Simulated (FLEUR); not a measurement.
# GdS: which magnetic order is lowest, part 3 of 3

Aim: find out whether GdS carries moments, and which collinear order costs least.

FLEUR MaX-R8.1; PBE with U = 6.7 eV, J = 0.7 eV on Gd f; all-electron FLAPW, Dirac cores, scalar-relativistic bands.

So far, largest spin moment in the muffin-tin sphere (μB): step 2 (run 1 (ferro +)) 7.06; step 3 (run 2 (antiferro q=(0,0,1/2) +-)) 7.16; step 4 (run 3 (antiferro q=(0,1/2,1/2) +-)) 7.10.

## Step 5: A faulty input

A slip in the input shows what the program catches and what it lets pass.

inp.xml

```
<?xml version="1.0" encoding="UTF-8" standalone="no"?>
<fleurInput fleurInputVersion="0.39">
   <comment>
      GdS
   </comment>
   <calculationSetup>
      <cutoffs Kmax="3.69" Gmax="11.1" GmaxXC="11.1" numbands="0"/>
      <scfLoop itmax="75" minDistance="0.0001" maxIterBroyd="15" imix="Anderson" alpha="0.05" precondParam="0.0" spinf="2.0" sdNocoIR="T"/>
      <coreElectrons ctail="T" frcor="F" kcrel="0" coretail_lmax="0"/>
      <xcFunctional name="pbe" relativisticCorrections="F"/>
      <magnetism jspins="2" fixed_moment="40.0"/>
      <soc l_soc="F" theta="0.0" phi="0.0" spav="F"/>
      <expertModes spex="0" secvar="F"/>
      <geometryOptimization l_f="F" forcealpha="1.0" forcemix="BFGS" epsdisp="0.00001" epsforce="0.00001"/>
      <ldaU l_linMix="F" mixParam="0.05" spinf="1.0"/>
   </calculationSetup>
   <cell>
      <bzIntegration valenceElectrons="24.0" mode="hist" fermiSmearingEnergy="0.00183747">
         <kPointListSelection listName="default-1"/>
         <xi:include xmlns:xi="http://www.w3.org/2001/XInclude" href="kpts.xml"> </xi:include>
      </bzIntegration>
      <xi:include xmlns:xi="http://www.w3.org/2001/XInclude" href="sym.xml"> </xi:include>
      <bulkLattice scale="1.0">
         <bravaisMatrix>
            <row-1>    0.0000000000000000     5.2829153233779733     5.2829153233779733</row-1>
            <row-2>    5.2829153233779733     0.0000000000000000     5.2829153233779733</row-2>
            <row-3>    5.2829153233779733     5.2829153233779733     0.0000000000000000</row-3>
         </bravaisMatrix>
      </bulkLattice>
   </cell>
   <atomSpecies>
      <species name="Gadolinium7.000" element="Gd" atomicNumber="64">
         <mtSphere radius="2.8" gridPoints="925" logIncrement="0.014"/>
         <atomicCutoffs lmax="10" lnonsphr="8"/>
         <electronConfig flipSpins="F">
            <coreConfig>(1s1/2) (2s1/2) (2p1/2) (2p3/2) (3s1/2) (3p1/2) (3p3/2) (4s1/2) (3d3/2) (3d5/2) (4p1/2) (4p3/2) (4d3/2) (4d5/2)</coreConfig>
            <valenceConfig>(5s1/2) (5p1/2) (5p3/2) (6s1/2) (4f5/2) (4f7/2) (5d3/2) (5d5/2)</valenceConfig>
            <stateOccupation state="(4f5/2)" spinUp="2.5" spinDown="0.5"/>
            <stateOccupation state="(4f7/2)" spinUp="4.0" spinDown="0.0"/>
            <stateOccupation state="(5d3/2)" spinUp="0.4" spinDown="0.0"/>
            <stateOccupation state="(5d5/2)" spinUp="0.6" spinDown="0.0"/>
         </electronConfig>
         <energyParameters s="6" p="6" d="5" f="4"/>
         <ldaU l="3" U="6.7" J="0.7" l_amf="F"/>
         <lo type="SCLO" l="0" n="5" eDeriv="0"/>
         <lo type="SCLO" l="1" n="5" eDeriv="0"/>
      </species>
      <species name="Sulfur (S)" element="S" atomicNumber="16">
         <mtSphere radius="2.03" gridPoints="671" logIncrement="0.017"/>
         <atomicCutoffs lmax="8" lnonsphr="6"/>
         <electronConfig flipSpins="F">
            <coreConfig>(1s1/2) (2s1/2) (2p1/2) (2p3/2)</coreConfig>
            <valenceConfig>(3s1/2) (3p1/2) (3p3/2)</valenceConfig>
            <stateOccupation state="(3p1/2)" spinUp="0.666667" spinDown="0.666667"/>
            <stateOccupation state="(3p3/2)" spinUp="1.333333" spinDown="1.333333"/>
         </electronConfig>
         <energyParameters s="3" p="3" d="3" f="4"/>
      </species>
   </atomSpecies>
   <atomGroups>
      <atomGroup species="Gadolinium7.000">
         <relPos label="                   1">.0000000000 .0000000000 .0000000000</relPos>
         <force calculate="T" relaxXYZ="TTT"/>
      </atomGroup>
      <atomGroup species="Sulfur (S)">
         <relPos label="                   2">1.000/2.000 1.000/2.000 1.000/2.000</relPos>
         <force calculate="T" relaxXYZ="TTT"/>
      </atomGroup>
   </atomGroups>
   <output dos="F" band="F" slice="F">
      <bandDOS minEnergy="-.5*Htr" maxEnergy="0.5*Htr" sigma="0.015" storeEVData="T"/>
      <plotting iplot="0" polar="F">
         <plot TwoD="T" vec1="  1.0  0.0  0.0" vec2="  0.0  1.0  0.0" vec3="  0.0  0.0  1.0" zero="  0.0  0.0  0.0" file="plot"/>
      </plotting>
      <moessbauerParams electricFieldGradient="F" isomerShift="F" coreHyperfine="F" valenceHyperfine="F"/>
   </output>
</fleurInput>
```

crystal.txt

```
GdS
&input film=F cartesian=F /
0.00000000000  2.79559839630  2.79559839630
2.79559839630  0.00000000000  2.79559839630
2.79559839630  2.79559839630  0.00000000000
1.8897261246
1.0 1.0 1.0

2
64 0.00000000000  0.00000000000  0.00000000000 : 7.000
16 0.50000000000  0.50000000000  0.50000000000

&kpt div1=6 div2=6 div3=6 gamma=T /
```

Started as:

```console
$ OMP_NUM_THREADS=1 inpgen -f crystal.txt > inpgen.log  # inp.xml is then edited as shown
$ OMP_NUM_THREADS=1 mpirun -n 4 fleur_MPI > fleur.log
```

Log:

```text
[banner, memory and clock lines left out]
Welcome to FLEUR        (www.flapw.de)
      MaX-Release 8.1          (www.max-centre.eu)

 ========== k-point set info ==========
 Selected k-point list: default-1
 k-point list type: mesh
 6 x 6 x 6
 Number of k points: 16

 ------------Calculation Setup---------------------------
 Number of PE/node        :            4
 Number of OMP-threads    :            1
 k-points in parallel     :            4
 pe's per k-point         :            1
 No of k-point loops      :            4
 Eigenvalue solver        :       lapack
 Number of basis functions:          274
 Approximate size of matrices (H+S) per k-point:         0.001 GB
**************FLEUR-Error*****************
Error message: Not enough wavefunctions
Error occurred in subroutine: fermie
Error from PE:0/4
*****************************************

Memory (rank 0): 0.048 GB (peak 0.068 GB)
```

It took 3.8 s on 4 MPI ranks of Intel Xeon Platinum 8488C (Sapphire Rapids), shared host; peak memory 0.18 GiB.

The input passed the program's checks, and the first cycle failed.

The program's message: “Not enough wavefunctions”

The fault in the input: a fixed moment that the cell can't hold.

The target is far beyond the moments that this cell's electrons form.

## Step 6: Energies of the orders

Free energies are divided by the number of seeded atoms, so that cells of unlike size compare. Wavevectors q in the names are fractions of the primitive cell's reciprocal vectors.

Orders:

| start | final state | typed order kept | energy over the lowest (meV a seeded atom) | largest sphere moment (μB) | net moment (μB a primitive cell) | mesh matched | CPU time (s) |
| --- | --- | --- | --- | --- | --- | --- | --- |
| ferro + | ferromagnetic | yes | 27.99 | 7.064 | 7.081 | yes | 37.7 |
| antiferro q=(0,0,1/2) +- | antiferromagnetic | yes | 0 | 7.156 | 0 | yes | 159.1 |
| antiferro q=(0,1/2,1/2) +- | antiferromagnetic | yes | 17.66 | 7.101 | 0 | yes | 181 |

## Step 7: Spin–orbit coupling, moments along [001]

Spin–orbit coupling ties the spins to the lattice and lets orbital moments form.

A new self-consistent run of the start antiferro q=(0,0,1/2) +-, with the moments along z. Here n_mmp_mat seeds f states of whole m by Hund's three rules. The k list default-1 (kpts.xml, not shown) is a Γ-centred 6×6×3 mesh.

inp.xml

```
<?xml version="1.0" encoding="UTF-8" standalone="no"?>
<fleurInput fleurInputVersion="0.39">
   <comment>
      GdS
   </comment>
   <calculationSetup>
      <cutoffs Kmax="3.69" Gmax="11.1" GmaxXC="11.1" numbands="128"/>
      <scfLoop itmax="130" minDistance="0.0001" maxIterBroyd="15" imix="Anderson" alpha="0.05" precondParam="0.0" spinf="2.0" sdNocoIR="T"/>
      <coreElectrons ctail="T" frcor="F" kcrel="0" coretail_lmax="0"/>
      <xcFunctional name="pbe" relativisticCorrections="F"/>
      <magnetism jspins="2"/>
      <soc l_soc="T" theta="0.0" phi="0.0" spav="F"/>
      <expertModes spex="0" secvar="F"/>
      <geometryOptimization l_f="F" forcealpha="1.0" forcemix="BFGS" epsdisp="0.00001" epsforce="0.00001"/>
      <ldaU l_linMix="F" mixParam="0.05" spinf="1.0"/>
   </calculationSetup>
   <cell>
      <bzIntegration valenceElectrons="48.0" mode="hist" fermiSmearingEnergy="0.00183747">
         <kPointListSelection listName="default-1"/>
         <xi:include xmlns:xi="http://www.w3.org/2001/XInclude" href="kpts.xml"> </xi:include>
      </bzIntegration>
      <xi:include xmlns:xi="http://www.w3.org/2001/XInclude" href="sym.xml"> </xi:include>
      <bulkLattice scale="1.0">
         <bravaisMatrix>
            <row-1>    0.0000000000000000     5.2829153233779733     5.2829153233779733</row-1>
            <row-2>    5.2829153233779733     0.0000000000000000     5.2829153233779733</row-2>
            <row-3>   10.5658306467559466    10.5658306467559466     0.0000000000000000</row-3>
         </bravaisMatrix>
      </bulkLattice>
   </cell>
   <atomSpecies>
      <species name="Gadolinium7.000" element="Gd" atomicNumber="64">
         <mtSphere radius="2.8" gridPoints="925" logIncrement="0.014"/>
         <atomicCutoffs lmax="10" lnonsphr="8"/>
         <electronConfig flipSpins="F">
            <coreConfig>(1s1/2) (2s1/2) (2p1/2) (2p3/2) (3s1/2) (3p1/2) (3p3/2) (4s1/2) (3d3/2) (3d5/2) (4p1/2) (4p3/2) (4d3/2) (4d5/2)</coreConfig>
            <valenceConfig>(5s1/2) (5p1/2) (5p3/2) (6s1/2) (4f5/2) (4f7/2) (5d3/2) (5d5/2)</valenceConfig>
            <stateOccupation state="(4f5/2)" spinUp="2.5" spinDown="0.5"/>
            <stateOccupation state="(4f7/2)" spinUp="4.0" spinDown="0.0"/>
            <stateOccupation state="(5d3/2)" spinUp="0.4" spinDown="0.0"/>
            <stateOccupation state="(5d5/2)" spinUp="0.6" spinDown="0.0"/>
         </electronConfig>
         <energyParameters s="6" p="6" d="5" f="4"/>
         <ldaU l="3" U="6.7" J="0.7" l_amf="F"/>
         <lo type="SCLO" l="0" n="5" eDeriv="0"/>
         <lo type="SCLO" l="1" n="5" eDeriv="0"/>
      </species>
      <species name="Gadolinium-7.000" element="Gd" atomicNumber="64">
         <mtSphere radius="2.8" gridPoints="925" logIncrement="0.014"/>
         <atomicCutoffs lmax="10" lnonsphr="8"/>
         <electronConfig flipSpins="F">
            <coreConfig>(1s1/2) (2s1/2) (2p1/2) (2p3/2) (3s1/2) (3p1/2) (3p3/2) (4s1/2) (3d3/2) (3d5/2) (4p1/2) (4p3/2) (4d3/2) (4d5/2)</coreConfig>
            <valenceConfig>(5s1/2) (5p1/2) (5p3/2) (6s1/2) (4f5/2) (4f7/2) (5d3/2) (5d5/2)</valenceConfig>
            <stateOccupation state="(4f5/2)" spinUp="0.5" spinDown="2.5"/>
            <stateOccupation state="(4f7/2)" spinUp="0.0" spinDown="4.0"/>
            <stateOccupation state="(5d3/2)" spinUp="0.0" spinDown="0.4"/>
            <stateOccupation state="(5d5/2)" spinUp="0.0" spinDown="0.6"/>
         </electronConfig>
         <energyParameters s="6" p="6" d="5" f="4"/>
         <ldaU l="3" U="6.7" J="0.7" l_amf="F"/>
         <lo type="SCLO" l="0" n="5" eDeriv="0"/>
         <lo type="SCLO" l="1" n="5" eDeriv="0"/>
      </species>
      <species name="Sulfur (S)" element="S" atomicNumber="16">
         <mtSphere radius="2.03" gridPoints="671" logIncrement="0.017"/>
         <atomicCutoffs lmax="8" lnonsphr="6"/>
         <electronConfig flipSpins="F">
            <coreConfig>(1s1/2) (2s1/2) (2p1/2) (2p3/2)</coreConfig>
            <valenceConfig>(3s1/2) (3p1/2) (3p3/2)</valenceConfig>
            <stateOccupation state="(3p1/2)" spinUp="0.666667" spinDown="0.666667"/>
            <stateOccupation state="(3p3/2)" spinUp="1.333333" spinDown="1.333333"/>
         </electronConfig>
         <energyParameters s="3" p="3" d="3" f="4"/>
      </species>
   </atomSpecies>
   <atomGroups>
      <atomGroup species="Gadolinium7.000">
         <relPos label="                   1">.0000000000 .0000000000 .0000000000</relPos>
         <force calculate="T" relaxXYZ="TTT"/>
      </atomGroup>
      <atomGroup species="Gadolinium-7.000">
         <relPos label="                   2">.0000000000 .0000000000 1.000/2.000</relPos>
         <force calculate="T" relaxXYZ="TTT"/>
      </atomGroup>
      <atomGroup species="Sulfur (S)">
         <relPos label="                   3">1.000/2.000 1.000/2.000 1.000/4.000</relPos>
         <relPos label="                   4">1.000/2.000 1.000/2.000 -1.000/4.000</relPos>
         <force calculate="T" relaxXYZ="TTT"/>
      </atomGroup>
   </atomGroups>
   <output dos="F" band="F" slice="F">
      <bandDOS minEnergy="-.5*Htr" maxEnergy="0.5*Htr" sigma="0.015" storeEVData="T"/>
      <plotting iplot="0" polar="F">
         <plot TwoD="T" vec1="  1.0  0.0  0.0" vec2="  0.0  1.0  0.0" vec3="  0.0  0.0  1.0" zero="  0.0  0.0  0.0" file="plot"/>
      </plotting>
      <moessbauerParams electricFieldGradient="F" isomerShift="F" coreHyperfine="F" valenceHyperfine="F"/>
   </output>
</fleurInput>
```

crystal.txt

```
GdS
&input film=F cartesian=F /
0.00000000000  2.79559839630  2.79559839630
2.79559839630  0.00000000000  2.79559839630
5.59119679260  5.59119679260  0.00000000000
1.8897261246
1.0 1.0 1.0

4
64 0.00000000000  0.00000000000  0.00000000000 : 7.000
64 0.00000000000  0.00000000000  0.50000000000 : -7.000
16 0.50000000000  0.50000000000  0.25000000000
16 0.50000000000  0.50000000000  0.75000000000

&soc 0.0000000 0.0000000 /
&kpt div1=6 div2=6 div3=3 gamma=T /
```

Log:

```text
[banner, memory and clock lines left out]
Welcome to FLEUR        (www.flapw.de)
      MaX-Release 8.1          (www.max-centre.eu)

 ========== k-point set info ==========
 Selected k-point list: default-1
 k-point list type: mesh
 6 x 6 x 3
 Number of k points: 56

 [... set-up left out ...]
 Iteration:     1   Distance:      23.42277190 me/bohr^3
 Iteration:     2   Distance:      22.39603382 me/bohr^3
 Iteration:     3   Distance:       7.26406778 me/bohr^3
 Iteration:     4   Distance:       3.96578498 me/bohr^3
 Iteration:     5   Distance:       1.43781870 me/bohr^3
 Iteration:     6   Distance:       0.25877389 me/bohr^3
 Iteration:     7   Distance:       0.22174346 me/bohr^3
 Iteration:     8   Distance:       0.07384329 me/bohr^3
 Iteration:     9   Distance:       0.02355538 me/bohr^3
 Iteration:    10   Distance:       0.01434102 me/bohr^3
 Iteration:    11   Distance:       0.00248676 me/bohr^3
 Iteration:    12   Distance:       0.00238528 me/bohr^3
 Iteration:    13   Distance:       0.00053215 me/bohr^3
 Iteration:    14   Distance:       0.00038723 me/bohr^3
 Iteration:    15   Distance:       0.00032998 me/bohr^3
 Iteration:    16   Distance:       0.00032078 me/bohr^3
 Iteration:    17   Distance:       0.00023118 me/bohr^3
 Iteration:    18   Distance:       0.00006623 me/bohr^3

 ********************************************************************
 Run finished successfully
 Stop message:
   all done
 ********************************************************************

--- out.xml (last complete iteration) ---
<iteration numberForCurrentRun="   18" overallNumber="   18">
         [... left out ...]
         <bandgap value="0.0000064669" units="eV"/>
         <sumValenceSingleParticleEnergies value="-6.9677303715" units="Htr"/>
         <FermiEnergy value="0.3840638428" units="Htr"/>
         [... left out ...]
         <magneticMomentsInMTSpheres units="muBohr">
            <globalMagMoment atomType="1" vec="0.00000   0.00000   7.14566"/>
            <globalMagMoment atomType="2" vec="0.00000   0.00000  -7.14566"/>
            <globalMagMoment atomType="3" vec="0.00000   0.00000   0.00000"/>
         </magneticMomentsInMTSpheres>
         <orbitalMomentsInMTSpheres units="muBohr">
            <globalMagMoment atomType="1" vec="-0.00104  -0.00104  -0.00918"/>
            <globalMagMoment atomType="2" vec="0.00104   0.00104   0.00918"/>
            <globalMagMoment atomType="3" vec="0.00000   0.00000   0.00000"/>
         </orbitalMomentsInMTSpheres>
         [... left out ...]
         <totalEnergy value="   -23359.8220074652" units="Htr">
            <sumOfEigenvalues value="   -14325.5196211178">
               <coreElectrons value="-14318.5518907463"/>
               <valenceElectrons value="-6.9677303715"/>
            </sumOfEigenvalues>
         [... left out ...]
            <freeEnergy value="-23359.8222217631"/>
            <extrapolationTo0K value="-23359.8221146141"/>
         </totalEnergy>
         [... left out ...]
         <ldaUDensityMatrixConvergence>
            <distance spin="1" distance="0.000001"/>
            <distance spin="2" distance="0.000001"/>
         </ldaUDensityMatrixConvergence>
         <densityConvergence units="me/bohr^3">
            <chargeDensity spin="1" distance="0.0000581963"/>
            <chargeDensity spin="2" distance="0.0000267575"/>
            <overallChargeDensity distance="0.0000662347"/>
            <spinDensity distance="0.0000617941"/>
         </densityConvergence>
      </iteration>
```

The job ended after 3.4 min (4 MPI ranks; peak memory 0.83 GiB; 13 min of CPU time).

Spin moment in the muffin-tin sphere by atom:

| atom | spin moment in the muffin-tin sphere (μB) |
| --- | --- |
| Gd1 | 7.15 |
| Gd2 | -7.15 |
| S3 | 0.00 |
| S4 | 0.00 |

Read from the output:

* free energy: -635653.1451 eV
* program's band gap on this mesh (in a metal only a level spacing): 6.47e-6 eV
* magnetization: 0 μB
* final state: antiferromagnetic
* orbital moment along the spin: -0.00918 μB

Orbital moment in the sphere, along the spin axis by atom:

| atom | orbital moment in the sphere, along the spin axis (μB) |
| --- | --- |
| Gd1 | -0.0092 |
| Gd2 | 0.0092 |
| S3 | 0.0000 |
| S4 | 0.0000 |

## Step 8: Outcome

```json
{
 "lowest state found": "antiferromagnetic (typed antiferro q=(0,0,1/2) +-)",
 "largest site spin moment": "7.16 μB",
 "next finished state": "antiferromagnetic, 17.7 meV a seeded atom higher",
 "orbital moment on the atom of largest spin, along its spin (spin–orbit run)": "-0.00918 μB",
 "spin plus orbital moment": "Gd 7.14 μB"
}
```

**Reading.** The lowest state found is antiferromagnetic, reached from the start antiferro q=(0,0,1/2) +-, with moments up to 7.16 μB. The next finished state costs 18 meV a seeded atom. The shell is near half filling, where Hund's rules give no orbital moment. Only 3 starts were tried; other patterns of signs, canted and longer-period orders were not. The f shell is half filled, so the spin-only picture is fair.

[Logs and program files are shortened in this print: banners, set-up blocks, solver, clock and traceback lines can be left out without a mark of their own.]

[Logs are printed without paths, hosts, clocks, repeated set-up lines and the standing remarks that a program may print on its own settings, such as how far it seeks lower states.]

[Hosts, paths, dates, database ids (printed as entryN), source tags and the programs' standing remarks are cut or masked in the printed files.]

[Where a cell is said to come from a database of computed structures, the database is the Materials Project.]
